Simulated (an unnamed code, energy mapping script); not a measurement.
## NiI2: J from the energies of magnetic orders

Aim: the exchange couplings of NiI2 from the energies of a few collinear orders, and the ordering temperature that they give.

Main program and level: unnamed code; PBE with U = 6 eV on Ni d, ortho-atomic projectors; plane waves, U on orthogonalised atomic orbitals unless named otherwise, collinear spin, no spin–orbit coupling.

The database entry behind the starting cell differs from later determinations by our own check (an axis about 0.9 % short against later determinations), so it need not match the best structure at ambient conditions.

### Step 1. The structure

It takes space group R-3m (No. 166, trigonal). The conventional cell has a = 3.892 Å, b = 3.892 Å, c = 19.634 Å, α = 90.00°, β = 90.00°, γ = 120.00°. Ni has 6 I at 2.78 Å nearest. Nearest to I lie 3 Ni at 2.78 Å. Farther neighbours and most contacts between anions are not listed.

Structure file:

```cif
data_structure
_symmetry_space_group_name_H-M 'R-3m:H'
_symmetry_Int_Tables_number 166
_cell_length_a 3.8920
_cell_length_b 3.8920
_cell_length_c 19.6340
_cell_angle_alpha 90.000
_cell_angle_beta 90.000
_cell_angle_gamma 120.000
_cell_volume 257.56
loop_
_atom_site_label
_atom_site_type_symbol
_atom_site_symmetry_multiplicity
_atom_site_Wyckoff_symbol
_atom_site_fract_x
_atom_site_fract_y
_atom_site_fract_z
_atom_site_occupancy
Ni1 Ni 3 a 0.00000 0.00000 0.00000 1
I1 I 6 c 0.33333 0.66667 0.91667 1
```

The U corrects the self-interaction that lets semilocal functionals spread d and f electrons too far. Its value here is typed, not computed.

### Step 2. Parallel start in cell A (6 atoms)

Each cell gets its own parallel run on the same mesh, so that most of the mesh error cancels in the differences.

Contents of input.yaml:

```yaml
crystal:
  lattice:
    - [-1.946, 3.370570872, 0.0]
    - [-5.838, -3.370570872, 0.0]
    - [1.946, 1.123523624, 6.544666667]
  atoms:
    - { symbol: Ni, position: [0.5, 0.5, 0.0], spin: 2.0 }
    - { symbol: Ni, position: [0.0, 0.0, 0.0], spin: 2.0 }
    - { symbol: I, position: [0.5, 0.75, 0.75] }
    - { symbol: I, position: [0.0, 0.25, 0.75] }
    - { symbol: I, position: [0.5, 0.25, 0.25] }
    - { symbol: I, position: [0.0, 0.75, 0.25] }
magnetization:
  spin_polarized: true
kpoints:
  mp_grid: { grid: [7, 4, 4] }
hamiltonian:
  xc: pbe
  hubbard:
    sites: [{ species: Ni, l: d, u_eff: 6.0 }]
    projectors: ortho-atomic
scf:
  occupations: { method: fermi_dirac, width: 0.05 }
  max_iter: 8
output:
  eigenvalues: true
```

Launch:

```bash
> dft run input.yaml --threads 4 --pin off --max-ram 8192MiB --backend cpu --events-out ev --progress --plain --runs-dir out
```

Numbers of over 12 decimals in the logs are rounded to 6 here.

Output:

```text
Engine: dft, aarch64-unknown-linux-gnu
Pseudopotentials: kind: paw
Pseudopotential: Ni, paw, valence charge 18, recommended cutoff 420 eV (normal), Ni.paw
Pseudopotential: I, paw, valence charge 17, recommended cutoff 420 eV (normal), I.paw
Functional definition: PBE
  parameter kappa = 0.804
  parameter beta = 0.066725
  exchange = pbe_x(kappa = kappa, mu = beta*pi^2/3)
  correlation = pbe_c(beta = beta)
Crystal: 6 atoms, lattice volume = 171.709 Å³
Basis set: ecut = 420 eV, 3375 PW (Γ)
Bands: 65, of which v1, the nominal top of the filled ones, is band 52 counted from 1 (51 counted from 0)
Symmetry: 8 space group operations
Space group: R-3m (ITA 166), of the structure as read, at distance tolerance 5.6e-5 Å
Magnetic group: BNS 166.97 (UNI 1327), of the structure as read, at distance tolerance 5.6e-5 Å
k-points: 40 of 112
Non-local potential: Ni, projectors of the file, l = 0: 3, l = 1: 2, l = 2: 3, l = 3: 1
Non-local potential: I, projectors of the file, l = 0: 2, l = 1: 2, l = 2: 2, l = 3: 2
PAW form: soft (Blöchl's): semilocal exchange-correlation on the pseudo side does not see the compensation charge
PAW one-centre angular grid: Ni, 590 points (default); XC on 64 Gauss nodes
PAW one-centre angular grid: I, 590 points (default); XC on 64 Gauss nodes
Initial density: superposition of atomic densities (chi_scale 0.1, normalization cell, long waves kept (reshape's long-wave potential 0.11 eV rms))
Starting moments: Σ|m| = 4 μB on 2 of 6 sites
Initial wavefunctions: pseudopotential atomic-orbital guess
Functional: x = pbe(κ = 0.804, μ = 0.219515), c = pbe(β = 0.066725)
SCF iter   1: F=—  HF=-41740.376708 eV  |F-HF|=—  |Δ(HF+E_count)|=         —  Δρ=2.05e-1 (↑2.79e-2 ↓2.05e-1)  dr2=9.82e1  dr2_m=1.34e1  M=0.551 μB ∫|m|=0.598 μB  β_m=0.30  ethr=3.10e-3  ⟨swp⟩=7.4  Hψ=20895  notcnv=0  defer=51
preconditioner: auto → Kerker (q_TF=auto, 2.510 Å⁻¹)  [metal: Δε(μ)=0.004 eV  Ē_g=11.535 eV  σ=0.050 eV  W_gap=0.02  n_scr=52 (ndim 8)  ℏωp=19.6 eV  f_vac=0.044  D(μ)=6.88/eV (n_scr^D=56)]
spin=Collinear: Kerker preconditioning applied to the charge; magnetization (m = ρ↑ − ρ↓) channel mixes plain (no charge-response kernel on spin).
SCF iter   2: F=—  HF=-41728.791538 eV  |F-HF|=—  |Δ(HF+E_count)|=    1.16e1  Δρ=5.76e-2 (↑3.43e-2 ↓5.76e-2)  dr2=1.50e1  dr2_m=2.56e0  M=1.936 μB ∫|m|=2.022 μB  β_m=0.30  ethr=3.10e-3  ⟨swp⟩=3.9  Hψ=13108  notcnv=0  defer=417
SCF iter   3: F=—  HF=-41727.118149 eV  |F-HF|=—  |Δ(HF+E_count)|=    1.67e0  Δρ=2.49e-2 (↑2.31e-2 ↓2.49e-2)  dr2=4.84e0  dr2_m=4.85e-1  M=2.690 μB ∫|m|=2.761 μB  β_m=0.30  ethr=3.10e-3  ⟨swp⟩=3.0  Hψ=6707  notcnv=0  defer=434
SCF iter   4: F=—  HF=-41726.521784 eV  |F-HF|=—  |Δ(HF+E_count)|=   5.96e-1  Δρ=2.26e-2 (↑8.64e-3 ↓2.26e-2)  dr2=6.16e-1  dr2_m=3.18e-1  M=3.668 μB ∫|m|=3.715 μB  β_m=1.00  ethr=3.10e-3  ⟨swp⟩=3.2  Hψ=10725  notcnv=0  defer=433
SCF iter   5: F=—  HF=-41727.236218 eV  |F-HF|=—  |Δ(HF+E_count)|=   7.14e-1  Δρ=2.26e-2 (↑4.17e-3 ↓2.26e-2)  dr2=1.03e0  dr2_m=1.82e-1  M=3.986 μB ∫|m|=4.093 μB  β_m=1.00  ethr=5.93e-4  ⟨swp⟩=3.1  Hψ=9827  notcnv=0  defer=438
SCF iter   6: F=—  HF=-41728.004796 eV  |F-HF|=—  |Δ(HF+E_count)|=   7.69e-1  Δρ=6.25e-2 (↑1.25e-2 ↓6.25e-2)  dr2=9.06e0  dr2_m=1.03e0  M=3.368 μB ∫|m|=3.494 μB  β_m=0.30  ethr=5.93e-4  ⟨swp⟩=11.3  Hψ=44830  notcnv=0
SCF iter   7: F=—  HF=-41727.598466 eV  |F-HF|=—  |Δ(HF+E_count)|=   4.06e-1  Δρ=1.54e-2 (↑5.29e-3 ↓1.54e-2)  dr2=3.86e-1  dr2_m=1.48e-1  M=3.996 μB ∫|m|=4.110 μB  β_m=1.00  ethr=5.93e-4  ⟨swp⟩=9.6  Hψ=39123  notcnv=0
SCF iter   8: F=—  HF=-41727.871520 eV  |F-HF|=—  |Δ(HF+E_count)|=   2.73e-1  Δρ=4.36e-3 (↑2.20e-3 ↓4.36e-3)  dr2=9.75e-2  dr2_m=2.10e-3  M=3.998 μB ∫|m|=4.105 μB  β_m=1.00  ethr=3.71e-4  ⟨swp⟩=8.2  Hψ=36531  notcnv=0
Occupation matrices written to <dir>
Error: did not converge after 8 iterations: onsite_residual = 5.82e-1 (threshold 1.00e-7), under the density mixer `msr1`, which `scf.mixing.algorithm: auto` chose by the deck's other keys (type `scf.mixing.algorithm: msr1` to keep it); raise `scf.max_iter`, which need not help a stalled SCF, or adjust the mixing (`scf.mixing`) or, under a smearing, its width (`scf.occupations.width`, in either direction: another width is another result); this SCF holds its density and magnetisation to the symmetry operations that it keeps, and cannot end on a state that breaks one of them: if the state sought breaks one, re-run with `crystal.symmetry.detect: [rest of the remark cut]
```

Elapsed: 27 s, on 4 threads of Arm Neoverse V1, shared host; peak memory 1 GiB.

In the SCF lines HF is the Harris–Foulkes energy and dr2 the Hartree energy of the density residual, in eV; the loop may stop once dr2 is under the threshold and the program's other checks hold. Hψ counts applications of the Hamiltonian.

The run stopped without converging, so none of its numbers is a property of the system.

The program's message: “Error: did not converge after 8 iterations: onsite_residual = 5.82e-1 (threshold 1.00e-7), under the density mixer `msr1`, which `scf.mixing.algorithm: auto` chose by the deck's other keys (type `scf. …”

The fault put into the input: too few SCF iterations.

### Step 3. Order 2: parallel, cell B of 9 atoms

A new cell needs its own zero of energy.

input.yaml, the sections that differ from step 2:

```yaml
crystal:
  lattice:
    - [-5.838, -3.370570872, 0.0]
    - [-5.838, 3.370570872, 0.0]
    - [-1.946, -1.123523624, -6.544666667]
  atoms:
    - { symbol: Ni, position: [0.666666667, 0.666666667, 0.0], spin: 2.0 }
    - { symbol: Ni, position: [0.333333333, 0.333333333, 0.0], spin: 2.0 }
    - { symbol: Ni, position: [0.0, 0.0, 0.0], spin: 2.0 }
    - { symbol: I, position: [0.916666667, 0.666666667, 0.25] }
    - { symbol: I, position: [0.583333333, 0.333333333, 0.25] }
    - { symbol: I, position: [0.25, 0.0, 0.25] }
    - { symbol: I, position: [0.416666667, 0.666666667, 0.75] }
    - { symbol: I, position: [0.083333333, 0.333333333, 0.75] }
    - { symbol: I, position: [0.75, 0.0, 0.75] }
kpoints:
  mp_grid: { grid: [5, 5, 4] }
# magnetization, hamiltonian, scf, output: as in step 2
```

Output:

```text
Engine: dft, aarch64-unknown-linux-gnu
Pseudopotentials: kind: paw
Pseudopotential: Ni, paw, valence charge 18, recommended cutoff 420 eV (normal), Ni.paw
Pseudopotential: I, paw, valence charge 17, recommended cutoff 420 eV (normal), I.paw
Functional definition: PBE
  parameter kappa = 0.804
  parameter beta = 0.066725
  exchange = pbe_x(kappa = kappa, mu = beta*pi^2/3)
  correlation = pbe_c(beta = beta)
Crystal: 9 atoms, lattice volume = 257.564 Å³
Basis set: ecut = 420 eV, 5041 PW (Γ)
Bands: 98, of which v1, the nominal top of the filled ones, is band 78 counted from 1 (77 counted from 0)
Symmetry: 12 space group operations
Space group: R-3m (ITA 166), of the structure as read, at distance tolerance 6.4e-5 Å
Magnetic group: BNS 166.97 (UNI 1327), of the structure as read, at distance tolerance 6.4e-5 Å
k-points: 33 of 100
Non-local potential: Ni, projectors of the file, l = 0: 3, l = 1: 2, l = 2: 3, l = 3: 1
Non-local potential: I, projectors of the file, l = 0: 2, l = 1: 2, l = 2: 2, l = 3: 2
PAW form: soft (Blöchl's): semilocal exchange-correlation on the pseudo side does not see the compensation charge
PAW one-centre angular grid: Ni, 590 points (default); XC on 64 Gauss nodes
PAW one-centre angular grid: I, 590 points (default); XC on 64 Gauss nodes
Initial density: superposition of atomic densities (chi_scale 0.1, normalization cell, long waves kept (reshape's long-wave potential 0.11 eV rms))
Starting moments: Σ|m| = 6 μB on 3 of 9 sites
Initial wavefunctions: pseudopotential atomic-orbital guess
Functional: x = pbe(κ = 0.804, μ = 0.219515), c = pbe(β = 0.066725)
SCF iter   1: F=—  HF=-62610.589030 eV  |F-HF|=—  |Δ(HF+E_count)|=         —  Δρ=2.05e-1 (↑2.82e-2 ↓2.05e-1)  dr2=1.48e2  dr2_m=2.02e1  M=0.580 μB ∫|m|=0.661 μB  β_m=0.30  ethr=3.10e-3  ⟨swp⟩=7.2  Hψ=26085  notcnv=0  defer=146
preconditioner: auto → Kerker (q_TF=auto, 2.510 Å⁻¹)  [metal: Δε(μ)=0.006 eV  Ē_g=11.614 eV  σ=0.050 eV  W_gap=0.03  n_scr=76 (ndim 8)  ℏωp=19.6 eV  f_vac=0.044  D(μ)=8.36/eV (n_scr^D=62)]
spin=Collinear: Kerker preconditioning applied to the charge; magnetization (m = ρ↑ − ρ↓) channel mixes plain (no charge-response kernel on spin).
SCF iter   2: F=—  HF=-62593.171306 eV  |F-HF|=—  |Δ(HF+E_count)|=    1.74e1  Δρ=5.79e-2 (↑3.44e-2 ↓5.79e-2)  dr2=2.26e1  dr2_m=3.87e0  M=2.834 μB ∫|m|=2.970 μB  β_m=0.30  ethr=3.10e-3  ⟨swp⟩=3.8  Hψ=15627  notcnv=0  defer=765
SCF iter   3: F=—  HF=-62590.657432 eV  |F-HF|=—  |Δ(HF+E_count)|=    2.51e0  Δρ=2.47e-2 (↑2.31e-2 ↓2.47e-2)  dr2=7.17e0  dr2_m=7.14e-1  M=4.043 μB ∫|m|=4.147 μB  β_m=0.30  ethr=3.10e-3  ⟨swp⟩=2.9  Hψ=8103  notcnv=0  defer=764
SCF iter   4: F=—  HF=-62589.771648 eV  |F-HF|=—  |Δ(HF+E_count)|=   8.86e-1  Δρ=2.13e-2 (↑8.68e-3 ↓2.13e-2)  dr2=8.47e-1  dr2_m=4.44e-1  M=5.468 μB ∫|m|=5.535 μB  β_m=1.00  ethr=3.10e-3  ⟨swp⟩=3.2  Hψ=12475  notcnv=0  defer=760
SCF iter   5: F=—  HF=-62590.893216 eV  |F-HF|=—  |Δ(HF+E_count)|=    1.12e0  Δρ=2.56e-2 (↑4.17e-3 ↓2.56e-2)  dr2=1.95e0  dr2_m=3.61e-1  M=5.987 μB ∫|m|=6.147 μB  β_m=1.00  ethr=5.43e-4  ⟨swp⟩=3.0  Hψ=12503  notcnv=0  defer=754
SCF iter   6: F=—  HF=-62591.919399 eV  |F-HF|=—  |Δ(HF+E_count)|=    1.03e0  Δρ=6.05e-2 (↑1.11e-2 ↓6.05e-2)  dr2=1.25e1  dr2_m=1.51e0  M=5.104 μB ∫|m|=5.289 μB  β_m=0.30  ethr=5.43e-4  ⟨swp⟩=11.4  Hψ=57059  notcnv=0
SCF iter   7: F=—  HF=-62591.393452 eV  |F-HF|=—  |Δ(HF+E_count)|=   5.26e-1  Δρ=1.31e-2 (↑4.94e-3 ↓1.31e-2)  dr2=4.42e-1  dr2_m=1.68e-1  M=5.994 μB ∫|m|=6.163 μB  β_m=1.00  ethr=5.43e-4  ⟨swp⟩=9.6  Hψ=49117  notcnv=0
SCF iter   8: F=—  HF=-62591.830236 eV  |F-HF|=—  |Δ(HF+E_count)|=   4.37e-1  Δρ=3.99e-3 (↑1.67e-3 ↓3.99e-3)  dr2=1.17e-1  dr2_m=3.81e-3  M=5.997 μB ∫|m|=6.158 μB  β_m=1.00  ethr=2.83e-4  ⟨swp⟩=8.2  Hψ=44962  notcnv=0
Occupation matrices written to <dir>
Error: did not converge after 8 iterations: onsite_residual = 8.39e-1 (threshold 1.00e-7), under the density mixer `msr1`, which `scf.mixing.algorithm: auto` chose by the deck's other keys (type `scf.mixing.algorithm: msr1` to keep it); raise `scf.max_iter`, which need not help a stalled SCF, or adjust the mixing (`scf.mixing`) or, under a smearing, its width (`scf.occupations.width`, in either direction: another width is another result); this SCF holds its density and magnetisation to the symmetry operations that it keeps, and cannot end on a state that breaks one of them: if the state sought breaks one, re-run with `crystal.symmetry.detect: [rest of the remark cut]
```

Elapsed: 40 s, on 4 threads; peak memory 1.7 GiB.

No converged result was reached; the numbers in the log don't describe the system.

The program's message: “Error: did not converge after 8 iterations: onsite_residual = 8.39e-1 (threshold 1.00e-7), under the density mixer `msr1`, which `scf.mixing.algorithm: auto` chose by the deck's other keys (type `scf. …”

The fault put into the input: too few SCF iterations.

### Step 4. Parallel start in cell C (6 atoms)

The parallel order again, as the reference for this cell.

input.yaml, the sections that differ from step 3:

```yaml
crystal:
  lattice:
    - [1.946, -3.370570872, 0.0]
    - [3.892, 0.0, 0.0]
    - [1.946, -1.123523624, 13.089333334]
  atoms:
    - { symbol: Ni, position: [0.0, 0.0, 0.0], spin: 2.0 }
    - { symbol: Ni, position: [0.5, 0.5, 0.5], spin: 2.0 }
    - { symbol: I, position: [0.875, 0.875, 0.375] }
    - { symbol: I, position: [0.375, 0.375, 0.875] }
    - { symbol: I, position: [0.625, 0.625, 0.125] }
    - { symbol: I, position: [0.125, 0.125, 0.625] }
kpoints:
  mp_grid: { grid: [8, 8, 8] }
# magnetization, hamiltonian, scf, output: as in step 3
```

Output:

```text
Engine: dft, aarch64-unknown-linux-gnu
Pseudopotentials: kind: paw
Pseudopotential: Ni, paw, valence charge 18, recommended cutoff 420 eV (normal), Ni.paw
Pseudopotential: I, paw, valence charge 17, recommended cutoff 420 eV (normal), I.paw
Functional definition: PBE
  parameter kappa = 0.804
  parameter beta = 0.066725
  exchange = pbe_x(kappa = kappa, mu = beta*pi^2/3)
  correlation = pbe_c(beta = beta)
Crystal: 6 atoms, lattice volume = 171.709 Å³
Basis set: ecut = 420 eV, 3385 PW (Γ)
[...]
Occupation matrices written to <dir>
Error: did not converge after 8 iterations: onsite_residual = 5.71e-1 (threshold 1.00e-7), under the density mixer `msr1`, which `scf.mixing.algorithm: auto` chose by the deck's other keys (type `scf.mixing.algorithm: msr1` to keep it); raise `scf.max_iter`, which need not help a stalled SCF, or adjust the mixing (`scf.mixing`) or, under a smearing, its width (`scf.occupations.width`, in either direction: another width is another result); this SCF holds its density and magnetisation to the symmetry operations that it keeps, and cannot end on a state that breaks one of them: if the state sought breaks one, re-run with `crystal.symmetry.detect: [rest of the remark cut]
```

Elapsed: 35 s, on 4 threads; peak memory 1.4 GiB.

No converged result was reached; the numbers in the log don't describe the system.

The program's message: “Error: did not converge after 8 iterations: onsite_residual = 5.71e-1 (threshold 1.00e-7), under the density mixer `msr1`, which `scf.mixing.algorithm: auto` chose by the deck's other keys (type `scf. …”

The fault put into the input: too few SCF iterations.

### Step 5. Order 4: parallel, cell D of 6 atoms

The parallel order again, as the reference for this cell.

input.yaml, the sections that differ from step 4:

```yaml
crystal:
  lattice:
    - [-3.892, 0.0, 0.0]
    - [0.0, 6.741141744, 0.0]
    - [1.946, -1.123523624, -6.544666667]
  atoms:
    - { symbol: Ni, position: [0.0, 0.0, 0.0], spin: 2.0 }
    - { symbol: Ni, position: [0.5, 0.5, 0.0], spin: 2.0 }
    - { symbol: I, position: [0.625, 0.875, 0.25] }
    - { symbol: I, position: [0.125, 0.375, 0.25] }
    - { symbol: I, position: [0.875, 0.625, 0.75] }
    - { symbol: I, position: [0.375, 0.125, 0.75] }
kpoints:
  mp_grid: { grid: [7, 4, 7] }
# magnetization, hamiltonian, scf, output: as in step 4
```

Output:

```text
Engine: dft, aarch64-unknown-linux-gnu
Pseudopotentials: kind: paw
Pseudopotential: Ni, paw, valence charge 18, recommended cutoff 420 eV (normal), Ni.paw
Pseudopotential: I, paw, valence charge 17, recommended cutoff 420 eV (normal), I.paw
Functional definition: PBE
  parameter kappa = 0.804
  parameter beta = 0.066725
  exchange = pbe_x(kappa = kappa, mu = beta*pi^2/3)
  correlation = pbe_c(beta = beta)
Crystal: 6 atoms, lattice volume = 171.709 Å³
Basis set: ecut = 420 eV, 3379 PW (Γ)
[...]
Occupation matrices written to <dir>
Error: did not converge after 8 iterations: onsite_residual = 5.82e-1 (threshold 1.00e-7), under the density mixer `msr1`, which `scf.mixing.algorithm: auto` chose by the deck's other keys (type `scf.mixing.algorithm: msr1` to keep it); raise `scf.max_iter`, which need not help a stalled SCF, or adjust the mixing (`scf.mixing`) or, under a smearing, its width (`scf.occupations.width`, in either direction: another width is another result); this SCF holds its density and magnetisation to the symmetry operations that it keeps, and cannot end on a state that breaks one of them: if the state sought breaks one, re-run with `crystal.symmetry.detect: [rest of the remark cut]
```

Elapsed: 42 s, on 4 threads; peak memory 1.3 GiB.

The run stopped without converging, so none of its numbers is a property of the system.

The program's message: “Error: did not converge after 8 iterations: onsite_residual = 5.82e-1 (threshold 1.00e-7), under the density mixer `msr1`, which `scf.mixing.algorithm: auto` chose by the deck's other keys (type `scf. …”

The fault put into the input: too few SCF iterations.

### Step 6. Order 5: parallel, cell E of 9 atoms

A new cell needs its own zero of energy.

input.yaml, the sections that differ from step 5:

```yaml
crystal:
  lattice:
    - [1.946, -3.370570872, 0.0]
    - [-3.892, 0.0, 0.0]
    - [0.0, 0.0, -19.634000001]
  atoms:
    - { symbol: Ni, position: [0.666666667, 0.333333333, 0.666666667], spin: 2.0 }
    - { symbol: Ni, position: [0.333333333, 0.666666667, 0.333333333], spin: 2.0 }
    - { symbol: Ni, position: [0.0, 0.0, 0.0], spin: 2.0 }
    - { symbol: I, position: [0.666666667, 0.333333333, 0.416666667] }
    - { symbol: I, position: [0.333333333, 0.666666667, 0.083333333] }
    - { symbol: I, position: [0.0, 0.0, 0.75] }
    - { symbol: I, position: [0.666666667, 0.333333333, 0.916666667] }
    - { symbol: I, position: [0.333333333, 0.666666667, 0.583333333] }
    - { symbol: I, position: [0.0, 0.0, 0.25] }
kpoints:
  mp_grid: { grid: [8, 8, 2] }
# magnetization, hamiltonian, scf, output: as in step 5
```

Output:

```text
Engine: dft, aarch64-unknown-linux-gnu
Pseudopotentials: kind: paw
Pseudopotential: Ni, paw, valence charge 18, recommended cutoff 420 eV (normal), Ni.paw
Pseudopotential: I, paw, valence charge 17, recommended cutoff 420 eV (normal), I.paw
Functional definition: PBE
  parameter kappa = 0.804
  parameter beta = 0.066725
  exchange = pbe_x(kappa = kappa, mu = beta*pi^2/3)
  correlation = pbe_c(beta = beta)
Crystal: 9 atoms, lattice volume = 257.564 Å³
Basis set: ecut = 420 eV, 5093 PW (Γ)
[...]
Occupation matrices written to <dir>
Error: did not converge after 8 iterations: onsite_residual = 8.04e-1 (threshold 1.00e-7), under the density mixer `msr1`, which `scf.mixing.algorithm: auto` chose by the deck's other keys (type `scf.mixing.algorithm: msr1` to keep it); raise `scf.max_iter`, which need not help a stalled SCF, or adjust the mixing (`scf.mixing`) or, under a smearing, its width (`scf.occupations.width`, in either direction: another width is another result); this SCF holds its density and magnetisation to the symmetry operations that it keeps, and cannot end on a state that breaks one of them: if the state sought breaks one, re-run with `crystal.symmetry.detect: [rest of the remark cut]
```

Run time: 26 s. Hardware: 4 threads; peak memory 1.4 GiB.

No converged result was reached; the numbers in the log don't describe the system.

The program's message: “Error: did not converge after 8 iterations: onsite_residual = 8.04e-1 (threshold 1.00e-7), under the density mixer `msr1`, which `scf.mixing.algorithm: auto` chose by the deck's other keys (type `scf. …”

The fault put into the input: too few SCF iterations.

### Step 7. From energies to couplings

Each energy difference is a sum of couplings weighted by the pairs that the order reverses. A few near shells are fitted to the differences by least squares. Energies are those extrapolated to zero occupation width, not the free energies F.

No pair of orders in one cell converged with its signs kept, so no coupling can be fitted.

### Step 8. What came out

```json
{
 "couplings": "not obtained"
}
```

What this shows: The runs did not converge or finish, so there are no energies to compare. The fault in the inputs: too few SCF iterations.

[Logs and program files are shortened in this print: banners, set-up blocks, solver, clock and traceback lines can be left out without a mark of their own.]

[Logs are printed without paths, hosts, clocks, repeated set-up lines and the standing remarks that a program may print on its own settings, such as how far it seeks lower states.]

[Hosts, paths, dates, database ids (printed as entryN), source tags and the programs' standing remarks are cut or masked in the printed files.]

[Where a cell is said to come from a database of computed structures, the database is the Materials Project.]
